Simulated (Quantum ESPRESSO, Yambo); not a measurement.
Two runs on TePb (Fm-3m).

```cif
data_structure
_symmetry_space_group_name_H-M 'P 1'
_symmetry_Int_Tables_number 1
_cell_length_a 4.5693
_cell_length_b 4.5693
_cell_length_c 4.5693
_cell_angle_alpha 60.000
_cell_angle_beta 60.000
_cell_angle_gamma 60.000
_cell_volume 67.46
loop_
_atom_site_label
_atom_site_type_symbol
_atom_site_fract_x
_atom_site_fract_y
_atom_site_fract_z
_atom_site_occupancy
Te1 Te 0.50000 0.50000 0.50000 1
Pb2 Pb 0.00000 0.00000 0.00000 1
```

The cell and positions come from the Crystallography Open Database and are kept as given unless a step says otherwise. Spin-orbit coupling is left out unless a run names it.

The first (Yambo, G0W0 on PBE, norm-conserving files, 4×4×4 mesh, 122 bands, screening to 149.7 eV, Godby-Needs plasmon pole) moved the gap on the mesh from 0.74 eV to 0.87 eV.

Q: What gap does the second give (Yambo, evGW on PBE, norm-conserving files, 4×4×4 mesh, 122 bands, screening to 149.7 eV, Godby-Needs plasmon pole, carried to self-consistency)?

0.94 eV, that is +0.07 eV from the first. Updating W too weakens the screening and widens the gap further.

The 4×4×4 mesh is coarse for this cell, which bears on the long-range parts of exchange and screening.

Where an edge is built on 6p states of lead, bismuth or thallium, scalar-relativistic gaps usually stand too wide, by a few tenths to over one eV.

Wall times in the study that this comes from, which may hold more runs than are used here (PBE, TePb, 2 atoms, cutoff 88 Ry), all on 4 MPI ranks of Arm Neoverse V1, shared host:

| program | run | k-mesh | bands | screening cutoff | frequencies | runs | wall time |
| --- | --- | --- | --- | --- | --- | --- | --- |
| Quantum ESPRESSO's pw.x | SCF | 6×6×6 | – | – | – | 1 | 18 s |
| Quantum ESPRESSO's pw.x | states at fixed density | 4×4×4 | 122 | – | – | 1 | 20 s |

Each time is that of one step. Some steps read the files of earlier runs, which need not all be listed here.

[Paths, hosts, dates, memory and timing lines, banners, echoed tables and standing remarks are left out of the program output.]

[Logs are printed without paths, hosts, clocks, repeated set-up lines and the standing remarks that a program may print on its own settings, such as how far it seeks lower states.]

[Runs of the session that timed out or met a known fault of the program may be left out.]

[Hosts, paths, dates, database ids (printed as entryN), source tags and the programs' standing remarks are cut or masked in the printed files.]

[This study's Quantum ESPRESSO runs used version 7.5.]
